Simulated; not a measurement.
**V_Mg in MgS (F-43m), charge −2**

Wanted: the geometry of V_Mg at charge −2 in MgS (F-43m), and the states that it brings. We take a cell of 54 host atoms with 1 Mg taken out.

Calculated with an electronic-structure code; plane-wave PAW DFT, r2SCAN; relaxation and single points of a defect supercell at fixed charge in a uniform background.

### 1. The structure

The cell holds 53 atoms: 26 Mg and 27 S. Its edges and angles: a = 12.014 Å, b = 12.014 Å, c = 12.014 Å, α = 60.0°, β = 60.0°, γ = 60.0°. It derives from MgS (space group F-43m). Nearest the centre at fractional (0.333, 0.667, 0.667): S34 at 2.45 Å, S30 at 2.45 Å, S18 at 2.45 Å, S35 at 2.45 Å, Mg29 at 4.00 Å, Mg33 at 4.00 Å, Mg13 at 4.00 Å, Mg25 at 4.00 Å. The cell carries charge −2.

Structure file:

```xyz
53
Lattice="0.0000 8.4952 8.4952 8.4952 0.0000 8.4952 8.4952 8.4952 0.0000" Properties=species:S:1:pos:R:3 pbc="T T T"
Mg    0.0000    0.0000    0.0000
S     1.4159    1.4159    1.4159
Mg    2.8317    2.8317    0.0000
S     4.2476    4.2476    1.4159
Mg    5.6634    5.6634    0.0000
S     7.0793    7.0793    1.4159
Mg    2.8317    0.0000    2.8317
S     4.2476    1.4159    4.2476
Mg    5.6634    2.8317    2.8317
S     7.0793    4.2476    4.2476
Mg    8.4952    5.6634    2.8317
S     9.9110    7.0793    4.2476
Mg    5.6634    0.0000    5.6634
S     7.0793    1.4159    7.0793
Mg    8.4952    2.8317    5.6634
S     9.9110    4.2476    7.0793
Mg   11.3269    5.6634    5.6634
S    12.7427    7.0793    7.0793
Mg    0.0000    2.8317    2.8317
S     1.4159    4.2476    4.2476
Mg    2.8317    5.6634    2.8317
S     4.2476    7.0793    4.2476
Mg    5.6634    8.4952    2.8317
S     7.0793    9.9110    4.2476
Mg    2.8317    2.8317    5.6634
S     4.2476    4.2476    7.0793
Mg    5.6634    5.6634    5.6634
S     7.0793    7.0793    7.0793
Mg    8.4952    8.4952    5.6634
S     9.9110    9.9110    7.0793
Mg    5.6634    2.8317    8.4952
S     7.0793    4.2476    9.9110
Mg    8.4952    5.6634    8.4952
S     9.9110    7.0793    9.9110
S    12.7427    9.9110    9.9110
Mg    0.0000    5.6634    5.6634
S     1.4159    7.0793    7.0793
Mg    2.8317    8.4952    5.6634
S     4.2476    9.9110    7.0793
Mg    5.6634   11.3269    5.6634
S     7.0793   12.7427    7.0793
Mg    2.8317    5.6634    8.4952
S     4.2476    7.0793    9.9110
Mg    5.6634    8.4952    8.4952
S     7.0793    9.9110    9.9110
Mg    8.4952   11.3269    8.4952
S     9.9110   12.7427    9.9110
Mg    5.6634    5.6634   11.3269
S     7.0793    7.0793   12.7427
Mg    8.4952    8.4952   11.3269
S     9.9110    9.9110   12.7427
Mg   11.3269   11.3269   11.3269
S    12.7427   12.7427   12.7427
```

The host's dielectric constants go in as inputs: 4.14 for the electrons alone, 6.73 with the ions, computed on the host (DFPT, PBEsol, on the r2SCAN cell), and a cell off the functional's own equilibrium shifts the ionic part.

The cell's shortest repeat is 12.0 Å.

### 2. Relaxation, r2SCAN

Random displacements of about 0.05 Å break the site symmetry at the start, so that the relaxation can reach a distorted minimum if there is one. Forces are taken at one point at (¼, ¼, ¼). The cell holds 2 electrons more than the neutral one, with a uniform background that keeps it neutral on the whole.

qm2.relax/input.yaml

```yaml
crystal:
  lattice:
    - [0.0, 2.83172021, 2.83172021]
    - [2.83172021, 0.0, 2.83172021]
    - [2.83172021, 2.83172021, 0.0]
  atoms:
    - { symbol: Mg, position: [0.0, 0.0, 0.0] }
    - { symbol: S, position: [0.25, 0.25, 0.25] }
  supercell: [3, 3, 3]
  defects: [{ vacancy: 34 }]
total_charge: -2
basis:
  ecutwfc: 500
  xc_grid: 2
hamiltonian:
  xc: r2scan
  pseudopotentials: { kind: paw, paw: { folder: soft_1 } }
kpoints:
  mp_grid: { grid: [1, 1, 1], shift: [0.25, 0.25, 0.25] }
scf:
  occupations: { method: fixed }
  max_iter: 60
output:
  forces: true
  charged_corrections: { epsilon: 4.14, static_epsilon: 6.73 }
relax:
  f_tol: 0.02
  max_steps: 80
  random_displacement: { amplitude: 0.05, seed: 4848 }
checkpoint:
  write: "../qm2.relax.run"
  compress: false
  write_wavefunctions: true
  write_every: 100000
```

Started as:

```
dft run input.yaml --threads 4 --pin off --max-ram 15073MiB --backend cpu --events-out ev --progress --plain --runs-dir out
```

Numbers of over 12 decimals in the logs are rounded to 6 here.

Output:

```text
[... repeated set-up lines and file paths are left out, and long positions are rounded to six places ...]
Engine: dft, aarch64-unknown-linux-gnu
Pseudopotentials: kind: paw
Pseudopotential: Mg, paw, valence charge 10, recommended cutoff 500 eV (meta_gga), soft_1/Mg.paw
Pseudopotential: S, paw, valence charge 6, recommended cutoff 500 eV (meta_gga), soft_1/S.paw
Functional definition: r2SCAN
  parameter k0 = 0.174
  parameter k1 = 0.065
  parameter a1 = 4.9479
  exchange = r2scan_x(k0 = k0, k1 = k1, a1 = a1)
  correlation = r2scan_c
Crystal: 53 atoms, lattice volume = 1226.153 Å³
Basis set: ecut = 500 eV, 30923 PW (Γ), exchange–correlation on 180×180×180 points (8 copies of the dense FFT grid, shifted against one another)
Bands: 265, of which v1, the nominal top of the filled ones, is band 212 counted from 1 (211 counted from 0)
Symmetry: 1 space group operations
k-points: 1
Non-local potential: Mg, projectors of the file, l = 0: 3, l = 1: 2, l = 2: 1
Non-local potential: S, projectors of the file, l = 0: 2, l = 1: 2, l = 2: 1
PAW form: soft (Blöchl's): semilocal exchange-correlation on the pseudo side does not see the compensation charge
PAW frozen core: Mg, regenerated for the run's functional (the file was generated under x = pbe(κ = 0.804, μ = 0.219515), c = pbe(β = 0.066725))
PAW frozen core: S, regenerated for the run's functional (the file was generated under x = pbe(κ = 0.804, μ = 0.219515), c = pbe(β = 0.066725))
PAW one-centre angular grid: Mg, 302 points (default); XC on 224 Gauss nodes
PAW one-centre angular grid: S, 302 points (default); XC on 160 Gauss nodes
Initial density: superposition of atomic densities (chi_scale 0.1, normalization cell, long waves kept (reshape's long-wave potential 0.18 eV rms))
Initial wavefunctions: pseudopotential atomic-orbital guess
Functional: x = r2scan, c = r2scan; τ floored in thin density (d = 2e-4 eV/Å³)
SCF iter   1: F=—  HF=-74614.197687 eV  |F-HF|=—  |Δ(HF+E_count)|=         —  Δρ=3.49e-2  dr2=1.57e1  dr2_τ=4.60e-1  ethr=3.10e-3  ⟨swp⟩=5.0  Hψ=767  notcnv=0  defer=49
preconditioner: auto → Resta (q_TF=auto, 2.286 Å⁻¹)  ε∞=3.1  [insulator: Δε(μ)=3.501 eV  Ē_g=10.698 eV  n_scr=258 (ndim 8)  ℏωp=15.6 eV  f_vac=0.001  ε∞_Penn≈3.1]
SCF iter   2: F=—  HF=-74615.152292 eV  |F-HF|=—  |Δ(HF+E_count)|=   9.55e-1  Δρ=1.88e-2  dr2=4.66e0  dr2_τ=8.84e-2  ethr=3.10e-3  ⟨swp⟩=3.0  Hψ=473  notcnv=0  defer=49
SCF iter   3: F=—  HF=-74616.690066 eV  |F-HF|=—  |Δ(HF+E_count)|=    1.54e0  Δρ=3.53e-3  dr2=2.00e-1  dr2_τ=5.53e-3  ethr=1.10e-3  ⟨swp⟩=3.0  Hψ=303  notcnv=0  defer=50
SCF iter   4: F=—  HF=-74616.758827 eV  |F-HF|=—  |Δ(HF+E_count)|=   6.88e-2  Δρ=7.48e-4  dr2=6.90e-3  dr2_τ=1.82e-4  ethr=4.72e-5  ⟨swp⟩=3.0  Hψ=390  notcnv=0  defer=51
SCF iter   5: F=—  HF=-74616.763615 eV  |F-HF|=—  |Δ(HF+E_count)|=   4.79e-3  Δρ=1.88e-4  dr2=4.23e-4  dr2_τ=2.03e-5  ethr=1.63e-6  ⟨swp⟩=2.0  Hψ=406  notcnv=0  defer=51
SCF iter   6: F=—  HF=-74616.763640 eV  |F-HF|=—  |Δ(HF+E_count)|=   2.55e-5  Δρ=4.47e-5  dr2=3.28e-5  dr2_τ=1.49e-6  ethr=9.97e-8  ⟨swp⟩=2.0  Hψ=406  notcnv=0  defer=51
SCF iter   7: F=-74616.763663 eV  HF=-74616.763662 eV  |F-HF|=5.85e-7  |Δ(HF+E_count)|=   2.19e-5  Δρ=1.05e-5  dr2=1.50e-6  dr2_τ=1.43e-7  ethr=2.36e-9  ⟨swp⟩=5.0  Hψ=799  notcnv=0
SCF 1 converged in 7 iterations: F = -74616.763663 eV  dr2 = 1.50e-6
  greatest PAW one-centre occupation: 1.000 electrons in one spin orbital (limit 2), on the Mg atom at site 49 (counted from 0), in its partial waves of l = 0
relax step   1: F+E_penalty+E_count = -74616.76366291 eV  Δ(F+E_penalty+E_count) = +0.000e0 eV  max|allowed force component| = 1.052e0 eV/Å  Δτ_max = 0.0000 Å  (7 SCF iters, dr2 threshold 1.00e-5 eV, accepted)
[... the SCF cycles and remarks between the steps are left out from here to the last step ...]
relax step   2: F+E_penalty+E_count = -74617.66422469 eV  Δ(F+E_penalty+E_count) = -9.006e-1 eV  max|allowed force component| = 2.262e-1 eV/Å  Δτ_max = 0.1087 Å  (6 SCF iters, dr2 threshold 6.92e-5 eV, accepted)
relax step   3: F+E_penalty+E_count = -74617.73763498 eV  Δ(F+E_penalty+E_count) = -7.341e-2 eV  max|allowed force component| = 1.231e-2 eV/Å  Δτ_max = 0.0403 Å  (5 SCF iters, dr2 threshold 3.20e-6 eV, accepted)
iter 1 solved again at ethr=3.72e-10 eV; its pass at ethr=3.10e-3 eV (dr2=1.58e-6 eV) is discarded
SCF iter   1: F=—  HF=-74617.737635 eV  |F-HF|=—  |Δ(HF+E_count)|=         —  Δρ=1.04e-5  dr2=1.58e-6  dr2_τ=1.41e-7  ethr=3.72e-10  ⟨swp⟩=1.0  Hψ=645  notcnv=0  defer=49
SCF iter   2: F=—  HF=-74617.737635 eV  |F-HF|=—  |Δ(HF+E_count)|=   4.22e-7  Δρ=5.83e-6  dr2=5.36e-7  dr2_τ=9.19e-9  ethr=3.72e-10  ⟨swp⟩=2.0  Hψ=300  notcnv=0  defer=49
SCF iter   3: F=-74617.737635 eV  HF=-74617.737635 eV  |F-HF|=1.75e-8  |Δ(HF+E_count)|=   3.61e-7  Δρ=1.30e-6  dr2=3.93e-8  dr2_τ=1.79e-9  ethr=2.36e-11  ⟨swp⟩=3.0  Hψ=906  notcnv=0
SCF 4 converged in 3 iterations: F = -74617.737635 eV  dr2 = 3.93e-8
relax step   4: F+E_penalty+E_count = -74617.73763538 eV  Δ(F+E_penalty+E_count) = -4.029e-7 eV  max|allowed force component| = 1.229e-2 eV/Å  Δτ_max = 0.0000 Å  (3 SCF iters, accepted)
NSCF: frozen V_eff on 1 k-points
the band table was solved once a step of the walk had ended and its energy, with any forces and stress, was formed, with the checks that follow a solve (1295 applications of the Hamiltonian). They found nothing against the state; [...]
iter 1 solved again at ethr=9.31e-12 eV; its pass at ethr=3.10e-3 eV (dr2=3.95e-8 eV) is discarded
SCF iter   1: F=—  HF=-74617.737635 eV  |F-HF|=—  |Δ(HF+E_count)|=         —  Δρ=1.30e-6  dr2=3.93e-8  dr2_τ=1.79e-9  ethr=9.31e-12  ⟨swp⟩=1.0  Hψ=736  notcnv=0
SCF iter   2: F=-74617.737635 eV  HF=-74617.737635 eV  |F-HF|=8.56e-9  |Δ(HF+E_count)|=   1.39e-8  Δρ=8.72e-7  dr2=1.81e-8  dr2_τ=1.30e-10  ethr=9.27e-12  ⟨swp⟩=3.0  Hψ=566  notcnv=0
SCF 5 converged in 2 iterations: F = -74617.737635 eV  dr2 = 1.81e-8
NSCF: frozen V_eff on 1 k-points
the band table was solved once a step of the walk had ended and its energy, with any forces and stress, was formed, with the checks that follow a solve (895 applications of the Hamiltonian). They found nothing against the state; [...]
SCF converged after 2 iterations
Free energy (F): -74617.737635 eV
Harris-Foulkes:  -74617.737635 eV  (|F-HF|=8.56e-9)
Internal energy: -74617.737635 eV  (E = F + TS)
E sigma→0 (E₀):  -74617.737635 eV
Fermi energy:    3.619930 eV
--- Per-component energies (eV) ---
  E_band       = -10172.491732
  E_kinetic    = 4721.055345
  E_local      = -52418.226092  (includes V_loc(G=0)·N_el)
  E_nonlocal   = 5997.628340
  E_hartree    = 18279.916003
  E_xc         = -2962.553471
  E_vxc        = -3402.403749  (∫ρ·V_xc dr)
  E_paw        = -24587.079731  (= ΣΔE_a)
  E_vpaw       = -1807.574270  (= ΣTr[D̂ρ^β])
  E_aug_tail   = -0.000533  (compensation charges beyond the density's cutoff)
  E_vtau       = 177.197931  (kinetic-family band-sum trace: ∫τ·v_τ [+ j·A + Jᵃ·Aᵃ] dr)
  E_ewald      = -23644.832387
  E_core_change = -3.645111  (= ΣΔE_core)
  E_smearing   = -0.000000  (= −TS)
  E_closure    = 0.000000  (closes the sum)
  E_deformation_potential = -20.493807  (in the stress; not in F)
  Σ components = -74617.737635   (vs F -74617.737635, Δ=0.00e0)
--- Forces (eV/Å), atoms counted from 1 ---
  atom   1  Mg    -0.00132255    -0.00357461    -0.00504880
  atom   2  S     -0.00177196    -0.00120250    -0.00065748
  [... 10 atoms left out ...]
  atom  13  Mg    -0.00305202    -0.00414057     0.00073560
  [... 4 atoms left out ...]
  atom  18  S      0.00853924    -0.00092847     0.01197335
  [... 4 atoms left out ...]
  atom  23  Mg    -0.00356813     0.00330211    -0.00287239
  [... 1 atom left out ...]
  atom  25  Mg    -0.01114515     0.00104405    -0.00495681
  [... 4 atoms left out ...]
  atom  30  S     -0.00355638     0.00954014     0.00182338
  atom  31  Mg     0.00005659     0.00016397     0.00198054
  [... 2 atoms left out ...]
  atom  34  S      0.01241018    -0.00178369     0.01105262
  atom  35  S      0.00939456     0.00160304     0.00925367
  [... 10 atoms left out ...]
  atom  46  Mg    -0.00413078    -0.00066356    -0.00366699
  [... 5 atoms left out ...]
  atom  52  Mg     0.00727687     0.00495584     0.00231615
  [... 1 atom left out ...]
  max |Σ_I F_I| component: 9.14e-3 eV/Å
--- Charged-cell corrections in eV (Makov–Payne, q = -2.000 e, ε = 6.730) ---
  F (periodic)     = -74617.737635  (uncorrected; the corrections below are reported, never added to it)
  E_corr1          = +1.154759  (monopole, q²α_M/2εL)
  F Makov-Payne    = -74616.582876  (F + E_corr1; no measured alignment; for a localised charge, not one spread in a band: unchecked)
  no potential alignment in this run, which stands beside a crystal: run the host's input off dft write-host-input, and read the two finished runs by dft place-levels (neither reads a slab, a wire or a sheet, whose cell leaves a vacuum)
--- Band table (eV) ---
  k-point 0: bands = ["-74.1897", "-74.1892", "-74.1884", "-74.1876", [... 257 left out ...] "10.7818", "10.9129", "10.9166", "10.9169"]
--- Relaxed structure (4 steps of the walk, 4 accepted, 0 SCFs on fresh bases) ---
  F+E_penalty+E_count = -74617.73763538 eV   max|allowed force component| = 1.229e-2 eV/Å
  atoms:
    - { symbol: Mg, position: [0.001188, -0.001271, -0.001535] }
    - { symbol: S, position: [0.083119, 0.083629, 0.083193] }
    [... 10 atoms left out ...]
    - { symbol: Mg, position: [0.002331, 0.669385, -0.008192] }
    [... 4 atoms left out ...]
    - { symbol: S, position: [0.080105, 0.750831, 0.750966] }
    [... 4 atoms left out ...]
    - { symbol: Mg, position: [0.335513, -0.008495, 0.669147] }
    [... 1 atom left out ...]
    - { symbol: Mg, position: [0.335687, 0.336325, -0.008454] }
    [... 4 atoms left out ...]
    - { symbol: S, position: [0.416828, 0.414693, 0.750653] }
    - { symbol: Mg, position: [0.335690, 0.669427, -0.009045] }
    [... 2 atoms left out ...]
    - { symbol: S, position: [0.417284, 0.750722, 0.413908] }
    - { symbol: S, position: [0.416271, 0.750407, 0.749952] }
    [... 10 atoms left out ...]
    - { symbol: Mg, position: [0.657738, 0.336266, 0.669103] }
    [... 5 atoms left out ...]
    - { symbol: Mg, position: [0.657253, 0.669475, 0.668803] }
    [... 1 atom left out ...]
```

Run time: 89 s. Hardware: 4 threads of Arm Neoverse V2, shared host; peak memory 2.8 GiB; 5.7 min of CPU time.

The steps of the relaxation:

```tsv
step	energy less that of the first step (eV)	largest force component (eV/Å)
1	0.0000	1.0523
2	-0.9006	0.2262
3	-0.9740	0.0123
4	-0.9740	0.0123
```

The atoms that moved most (Å, from the sites as typed, ahead of the random displacement, the mean shift of all atoms taken out):

```tsv
atom	dx	dy	dz	length
Mg52	0.043	-0.056	-0.054	0.088
Mg31	-0.052	-0.051	0.046	0.086
Mg23	-0.050	0.046	-0.051	0.085
Mg21	-0.047	0.051	-0.047	0.083
Mg46	0.047	-0.049	-0.048	0.083
Mg5	-0.046	0.048	-0.048	0.082
Mg29	0.047	0.048	0.046	0.081
Mg25	-0.045	-0.046	0.048	0.080
```

The largest force component ends at 0.0123 eV/Å, within the tolerance of 0.02 eV/Å. The energy fell by 0.97 eV, counted from the randomly displaced start.

The atoms nearest to the centre after the run:

```tsv
atom	distance (Å)
S35	2.452
S30	2.472
S34	2.479
S18	2.484
Mg52	3.921
Mg31	3.927
Mg23	3.931
Mg46	3.934
Mg25	3.936
Mg21	3.939
Mg50	3.940
Mg29	3.941
Mg13	3.942
Mg5	3.942
Mg33	3.945
Mg17	3.949
```

(Continued in part 2 of 2.)

[Logs are printed without paths, hosts, clocks, repeated set-up lines and the standing remarks that a program may print on its own settings, such as how far it seeks lower states.]

[Hosts, paths, dates, database ids (printed as entryN), source tags and the programs' standing remarks are cut or masked in the printed files.]

[A defect's name tells the site on which it was built; relaxed atoms can leave that site.]

[For some hosts the program warned that the k-mesh of the response run may be too coarse for force constants and the static dielectric constant; such warnings are not shown here.]
